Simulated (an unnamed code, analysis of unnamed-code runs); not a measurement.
## CsCaF3 (Pm-3m), nudged elastic band: V_F hop (3.2 Å) (q = 0)

How high is the barrier when F changes place in CsCaF3 (Pm-3m)? The case: V_F hop (3.2 Å), charge 0, in a cell of 60 host atoms with 1 F taken out.

Main program and level: unnamed code; plane-wave PAW DFT, PBEsol; nudged elastic band between two relaxed defect structures.

## Step 1: Starting point

The cell holds 59 atoms: 12 Cs, 12 Ca and 35 F. Cell: a = 10.048 Å, b = 12.710 Å, c = 8.987 Å, α = 90.0°, β = 90.0°, γ = 108.4°. It derives from CsCaF3 (space group Pm-3m). Nearest the centre at fractional (0.667, 0.542, 0.250): Ca6 at 1.59 Å, F38 at 1.59 Å, F30 at 2.75 Å, F15 at 2.75 Å, Cs33 at 2.75 Å, Cs47 at 2.75 Å, F11 at 3.55 Å, Ca35 at 3.55 Å.

The cell's shortest repeat is 9.0 Å.

## Step 2: Relaxation of the start point, charge 0

A barrier is counted from a minimum, so both ends are relaxed first. Small random displacements break the symmetry of the ideal sites, so that the defect can distort if it gains by it. The cell holds an odd number of electrons, so the run is spin-polarised with the moment held at 1 μB.

q0_M1.start/input.yaml

```yaml
crystal:
  lattice:
    - [8.98746481, 4.4937324, 0.0]
    - [-8.98746481, 8.98746481, 0.0]
    - [0.0, 0.0, 8.98746481]
  atoms:
    - { symbol: Cs, position: [0.0, 0.0, 0.0] }
    - { symbol: Cs, position: [0.33333333, 0.33333333, 0.0] }
    - { symbol: Cs, position: [0.66666667, 0.16666667, 0.0] }
    - { symbol: Ca, position: [0.0, 0.25, 0.25] }
    - { symbol: Ca, position: [0.33333333, 0.08333333, 0.25] }
    - { symbol: Ca, position: [0.66666667, 0.41666667, 0.25] }
    - { symbol: F, position: [0.16666667, 0.16666667, 0.25] }
    - { symbol: F, position: [0.5, 0.0, 0.25] }
    - { symbol: F, position: [0.83333333, 0.33333333, 0.25] }
    - { symbol: F, position: [0.16666667, 0.41666667, 0.25] }
    - { symbol: F, position: [0.5, 0.25, 0.25] }
    - { symbol: F, position: [0.83333333, 0.08333333, 0.25] }
    - { symbol: F, position: [0.0, 0.25, 0.0] }
    - { symbol: F, position: [0.33333333, 0.08333333, 0.0] }
    - { symbol: F, position: [0.66666667, 0.41666667, 0.0] }
    - { symbol: Cs, position: [0.0, 0.0, 0.5] }
    - { symbol: Cs, position: [0.33333333, 0.33333333, 0.5] }
    - { symbol: Cs, position: [0.66666667, 0.16666667, 0.5] }
    - { symbol: Ca, position: [0.0, 0.25, 0.75] }
    - { symbol: Ca, position: [0.33333333, 0.08333333, 0.75] }
    - { symbol: Ca, position: [0.66666667, 0.41666667, 0.75] }
    - { symbol: F, position: [0.16666667, 0.16666667, 0.75] }
    - { symbol: F, position: [0.5, 0.0, 0.75] }
    - { symbol: F, position: [0.83333333, 0.33333333, 0.75] }
    - { symbol: F, position: [0.16666667, 0.41666667, 0.75] }
    - { symbol: F, position: [0.5, 0.25, 0.75] }
    - { symbol: F, position: [0.83333333, 0.08333333, 0.75] }
    - { symbol: F, position: [0.0, 0.25, 0.5] }
    - { symbol: F, position: [0.33333333, 0.08333333, 0.5] }
    - { symbol: F, position: [0.66666667, 0.41666667, 0.5] }
    - { symbol: Cs, position: [0.0, 0.5, 0.0] }
    - { symbol: Cs, position: [0.33333333, 0.83333333, 0.0] }
    - { symbol: Cs, position: [0.66666667, 0.66666667, 0.0] }
    - { symbol: Ca, position: [0.0, 0.75, 0.25] }
    - { symbol: Ca, position: [0.33333333, 0.58333333, 0.25] }
    - { symbol: Ca, position: [0.66666667, 0.91666667, 0.25] }
    - { symbol: F, position: [0.16666667, 0.66666667, 0.25] }
    - { symbol: F, position: [0.5, 0.5, 0.25] }
    - { symbol: F, position: [0.83333333, 0.83333333, 0.25] }
    - { symbol: F, position: [0.16666667, 0.91666667, 0.25] }
    - { symbol: F, position: [0.5, 0.75, 0.25] }
    - { symbol: F, position: [0.0, 0.75, 0.0] }
    - { symbol: F, position: [0.33333333, 0.58333333, 0.0] }
    - { symbol: F, position: [0.66666667, 0.91666667, 0.0] }
    - { symbol: Cs, position: [0.0, 0.5, 0.5] }
    - { symbol: Cs, position: [0.33333333, 0.83333333, 0.5] }
    - { symbol: Cs, position: [0.66666667, 0.66666667, 0.5] }
    - { symbol: Ca, position: [0.0, 0.75, 0.75] }
    - { symbol: Ca, position: [0.33333333, 0.58333333, 0.75] }
    - { symbol: Ca, position: [0.66666667, 0.91666667, 0.75] }
    - { symbol: F, position: [0.16666667, 0.66666667, 0.75] }
    - { symbol: F, position: [0.5, 0.5, 0.75] }
    - { symbol: F, position: [0.83333333, 0.83333333, 0.75] }
    - { symbol: F, position: [0.16666667, 0.91666667, 0.75] }
    - { symbol: F, position: [0.5, 0.75, 0.75] }
    - { symbol: F, position: [0.83333333, 0.58333333, 0.75] }
    - { symbol: F, position: [0.0, 0.75, 0.5] }
    - { symbol: F, position: [0.33333333, 0.58333333, 0.5] }
    - { symbol: F, position: [0.66666667, 0.91666667, 0.5] }
basis:
  ecutwfc: 420
  xc_grid: 2
hamiltonian:
  xc: pbesol
kpoints:
  mp_grid: { grid: [1, 1, 1], shift: [0.25, 0.25, 0.25] }
magnetization:
  spin_polarized: true
  initial_magnetization: 1
  spin_locking: { lock_magnetization: hard }
scf:
  occupations: { method: fixed }
  max_iter: 100
output:
  forces: true
relax:
  f_tol: 0.02
  max_steps: 70
  random_displacement: { amplitude: 0.03, seed: 1040 }
```

Launch:

```console
> dft run input.yaml --threads 32 --pin off --max-ram 84787MiB --backend cuda --events-out ev --progress --plain --runs-dir out --max-vram 78GiB
```

The log of the run:

```text
[...]
Engine: dft, aarch64-unknown-linux-gnu
[...]
Pseudopotential: Cs, paw, valence charge 9, recommended cutoff 420 eV (normal), Cs.paw
Pseudopotential: Ca, paw, valence charge 10, recommended cutoff 420 eV (normal), Ca.paw
Pseudopotential: F, paw, valence charge 7, recommended cutoff 420 eV (normal), F.paw
Functional definition: PBEsol
[...]
Crystal: 59 atoms, lattice volume = 1088.937 Å³
Basis set: ecut = 420 eV, 21293 PW (Γ), exchange–correlation on 144×180×128 points (8 copies of the dense FFT grid, shifted against one another)
Bands: 296, of which v1, the nominal top of the filled ones, is band 237 counted from 1 (236 counted from 0)
[...]
k-points: 1
[...]
SCF iter   2: F=—  HF=-116682.194458 eV  |F-HF|=—  |Δ(HF+E_count)|=    7.79e1  Δρ=1.88e-2 (↑1.88e-2 ↓1.84e-2)  dr2=2.54e1  dr2_m=4.34e-2  M=1.000 μB ∫|m|=1.072 μB  β_m=0.33  ethr=3.10e-3  ⟨swp⟩=6.0  H [...]
[...]
SCF iter  10: F=-116674.273132 eV  HF=-116674.273134 eV  |F-HF|=1.31e-6  |Δ(HF+E_count)|=   7.43e-7  Δρ=1.08e-5 (↑1.08e-5 ↓1.05e-5)  dr2=3.83e-6  dr2_m=3.45e-9  M=1.000 μB ∫|m|=1.014 μB  ethr=2.11e-9  [...]
SCF 1 converged in 10 iterations: F = -116674.273132 eV  dr2 = 3.83e-6
[...]
relax step   1: F+E_penalty+E_count = -116674.27313227 eV  Δ(F+E_penalty+E_count) = +0.000e0 eV  max|allowed force component| = 3.713e-1 eV/Å  Δτ_max = 0.0000 Å  (10 SCF iters, dr2 threshold 1.00e-5 e [...]
[...]
SCF 2 converged in 7 iterations: F = -116674.331635 eV  dr2 = 1.07e-6
[...]
SCF 5 converged in 6 iterations: F = -116674.407761 eV  dr2 = 1.81e-8
relax step   5: F+E_penalty+E_count = -116674.40776057 eV  Δ(F+E_penalty+E_count) = -3.449e-4 eV  max|allowed force component| = 2.335e-3 eV/Å  Δτ_max = 0.0073 Å  (6 SCF iters, accepted)
SCF converged after 6 iterations
[...]
```

Elapsed: 5 s, on 1 × NVIDIA GB200 with 32 threads of Arm Neoverse V2, shared host; peak memory 1.5 GiB.

The steps of the relaxation:

```csv
step,energy less that of the first step (eV),largest force component (eV/Å)
1,0.0000,0.3713
2,-0.0585,0.1992
3,-0.1339,0.0261
4,-0.1343,0.0375
5,-0.1346,0.0023
```

The atoms that moved most (Å, from the sites as typed, ahead of the random displacement, the mean shift of all atoms taken out):

```csv
atom,dx,dy,dz,length
Cs33,-0.034,0.002,-0.032,0.047
Cs45,0.034,-0.002,0.032,0.047
Cs31,0.034,0.000,-0.031,0.046
Cs47,-0.034,0.000,0.031,0.046
F25,0.030,-0.001,-0.001,0.030
F55,-0.030,0.001,0.001,0.030
Ca6,-0.001,-0.024,0.000,0.024
Ca34,0.001,0.024,0.000,0.024
```

Neighbours of F38 at the end:

```csv
atom,distance (Å)
Ca6,2.243
Ca35,2.250
Cs17,3.167
F11,3.168
Cs2,3.169
F10,3.170
F30,3.173
F15,3.173
F58,3.180
F43,3.181
F41,3.191
Cs47,3.212
Cs33,3.216
```

This step gave:

```
free energy                                                                                       : -116674.4078 eV
total moment                                                                                      : 1 μB
integral of the absolute spin density                                                             : 1.014 μB
spin contamination                                                                                : 6.48e-4
r.m.s. move of the farther half of the atoms                                                      : 0.008766 Å
largest move from the ideal geometry of this structure, a common shift of the far atoms taken out : 0.04769 Å
```

The relaxation gained 0.135 eV and ended with a largest force component of 0.0023 eV/Å.

## Step 3: Relaxation of the end point, charge 0

The end point is relaxed in the same cell and settings, so that the two energies compare. Atoms more than 3.2 Å from the middle of the hop start where the first relaxation left them, the nearer ones on or close to their ideal places, with small random displacements.

q0_M1.end/input.yaml

```yaml
crystal:
  lattice:
    - [8.98746481, 4.4937324, 0.0]
    - [-8.98746481, 8.98746481, 0.0]
    - [0.0, 0.0, 8.98746481]
  atoms:
    - { symbol: Cs, position: [7.142e-05, 0.00023672, -0.00014411] }
    - { symbol: Cs, position: [0.33313334, 0.33300244, -0.00017358] }
[... 3 atom lines left out ...]
    - { symbol: Ca, position: [0.66666667, 0.41666667, 0.25] }
[... 2 atom lines left out ...]
    - { symbol: F, position: [0.83156442, 0.33215517, 0.25004019] }
[... 1 atom line left out ...]
    - { symbol: F, position: [0.49950358, 0.24941771, 0.24996579] }
[... 3 atom lines left out ...]
    - { symbol: F, position: [0.66666667, 0.41666667, 0.0] }
[... 14 atom lines left out ...]
    - { symbol: F, position: [0.66666667, 0.41666667, 0.5] }
[... 2 atom lines left out ...]
    - { symbol: Cs, position: [0.66666667, 0.66666667, 0.0] }
    - { symbol: Ca, position: [0.00189836, 0.75175411, 0.24999529] }
    - { symbol: Ca, position: [0.33333943, 0.58331326, 0.25000036] }
[... 2 atom lines left out ...]
    - { symbol: F, position: [0.833333, 0.583333, 0.25] }
    - { symbol: F, position: [0.83511358, 0.83447086, 0.24990038] }
[... 1 atom line left out ...]
    - { symbol: F, position: [0.50036569, 0.74987748, 0.24998249] }
[... 5 atom lines left out ...]
    - { symbol: Cs, position: [0.66666667, 0.66666667, 0.5] }
[... 11 atom lines left out ...]
    - { symbol: F, position: [0.66678496, 0.91687055, 0.50004739] }
basis:
  ecutwfc: 420
  xc_grid: 2
hamiltonian:
  xc: pbesol
kpoints:
  mp_grid: { grid: [1, 1, 1], shift: [0.25, 0.25, 0.25] }
magnetization:
  spin_polarized: true
  initial_magnetization: 1
  spin_locking: { lock_magnetization: hard }
scf:
  occupations: { method: fixed }
  max_iter: 100
output:
  forces: true
relax:
  f_tol: 0.02
  max_steps: 70
  random_displacement: { amplitude: 0.01, seed: 1040 }
```

The log of the run:

```text
[...]
Crystal: 59 atoms, lattice volume = 1088.937 Å³
Basis set: ecut = 420 eV, 21293 PW (Γ), exchange–correlation on 144×180×128 points (8 copies of the dense FFT grid, shifted against one another)
Bands: 296, of which v1, the nominal top of the filled ones, is band 237 counted from 1 (236 counted from 0)
[...]
k-points: 1
[...]
SCF iter   2: F=—  HF=-116682.157754 eV  |F-HF|=—  |Δ(HF+E_count)|=    7.79e1  Δρ=1.86e-2 (↑1.86e-2 ↓1.82e-2)  dr2=2.50e1  dr2_m=4.25e-2  M=1.000 μB ∫|m|=1.065 μB  β_m=0.33  ethr=3.10e-3  ⟨swp⟩=6.0  H [...]
[...]
SCF iter  10: F=-116674.373986 eV  HF=-116674.373987 eV  |F-HF|=1.32e-6  |Δ(HF+E_count)|=   8.31e-7  Δρ=1.09e-5 (↑1.09e-5 ↓1.07e-5)  dr2=3.79e-6  dr2_m=1.77e-9  M=1.000 μB ∫|m|=1.014 μB  ethr=2.11e-9  [...]
SCF 1 converged in 10 iterations: F = -116674.373986 eV  dr2 = 3.79e-6
[...]
relax step   1: F+E_penalty+E_count = -116674.37398573 eV  Δ(F+E_penalty+E_count) = +0.000e0 eV  max|allowed force component| = 2.075e-1 eV/Å  Δτ_max = 0.0000 Å  (10 SCF iters, dr2 threshold 1.00e-5 e [...]
[...]
SCF 2 converged in 7 iterations: F = -116674.373513 eV  dr2 = 9.06e-7
[...]
SCF 4 converged in 6 iterations: F = -116674.413455 eV  dr2 = 4.10e-8
relax step   4: F+E_penalty+E_count = -116674.41345500 eV  Δ(F+E_penalty+E_count) = -5.043e-4 eV  max|allowed force component| = 4.493e-3 eV/Å  Δτ_max = 0.0094 Å  (6 SCF iters, accepted)
SCF converged after 6 iterations
[...]
```

Run time: 3.8 s. Hardware: 1 × NVIDIA GB200 with 32 threads; peak memory 1.5 GiB; 13 s of CPU time.

Step by step:

```csv
step,energy less that of the first step (eV),largest force component (eV/Å)
1,0.0000,0.2075
2,0.0005,0.1839
3,-0.0390,0.0202
4,-0.0395,0.0045
```

Relaxation step 2 was tried and not accepted.

The atoms that moved most (Å, from the sites as typed, ahead of the random displacement):

```csv
atom,dx,dy,dz,length
Cs47,0.000,0.036,0.034,0.049
Cs33,0.000,0.035,-0.033,0.048
Cs2,0.002,-0.029,-0.032,0.044
Cs17,0.002,-0.030,0.031,0.043
Cs45,-0.033,0.003,-0.028,0.043
Cs31,-0.032,0.001,0.027,0.042
F53,0.004,0.032,0.000,0.032
F55,0.031,0.003,-0.001,0.032
```

Neighbours of F38 at the end:

```csv
atom,distance (Å)
Ca6,2.242
Ca34,2.249
F37,3.165
Cs31,3.169
Cs45,3.171
F15,3.172
F30,3.173
F9,3.173
F42,3.183
F57,3.183
F39,3.193
Cs33,3.212
Cs47,3.214
```

Read from the output:

- free energy: -116674.4135 eV
- total moment: 1 μB
- integral of the absolute spin density: 1.014 μB
- spin contamination: 6.46e-4
- r.m.s. move of the farther half of the atoms: 0.009351 Å
- largest move from the ideal geometry of this structure, a common shift of the far atoms taken out: 0.04871 Å

The relaxation gained 0.039 eV and ended with a largest force component of 0.0045 eV/Å. The end lies 0.006 eV below the start.

(Part 1 of 3 ends here.)

[Logs are printed without paths, hosts, clocks, repeated set-up lines and the standing remarks that a program may print on its own settings, such as how far it seeks lower states.]

[Hosts, paths, dates, database ids (printed as entryN), source tags and the programs' standing remarks are cut or masked in the printed files.]
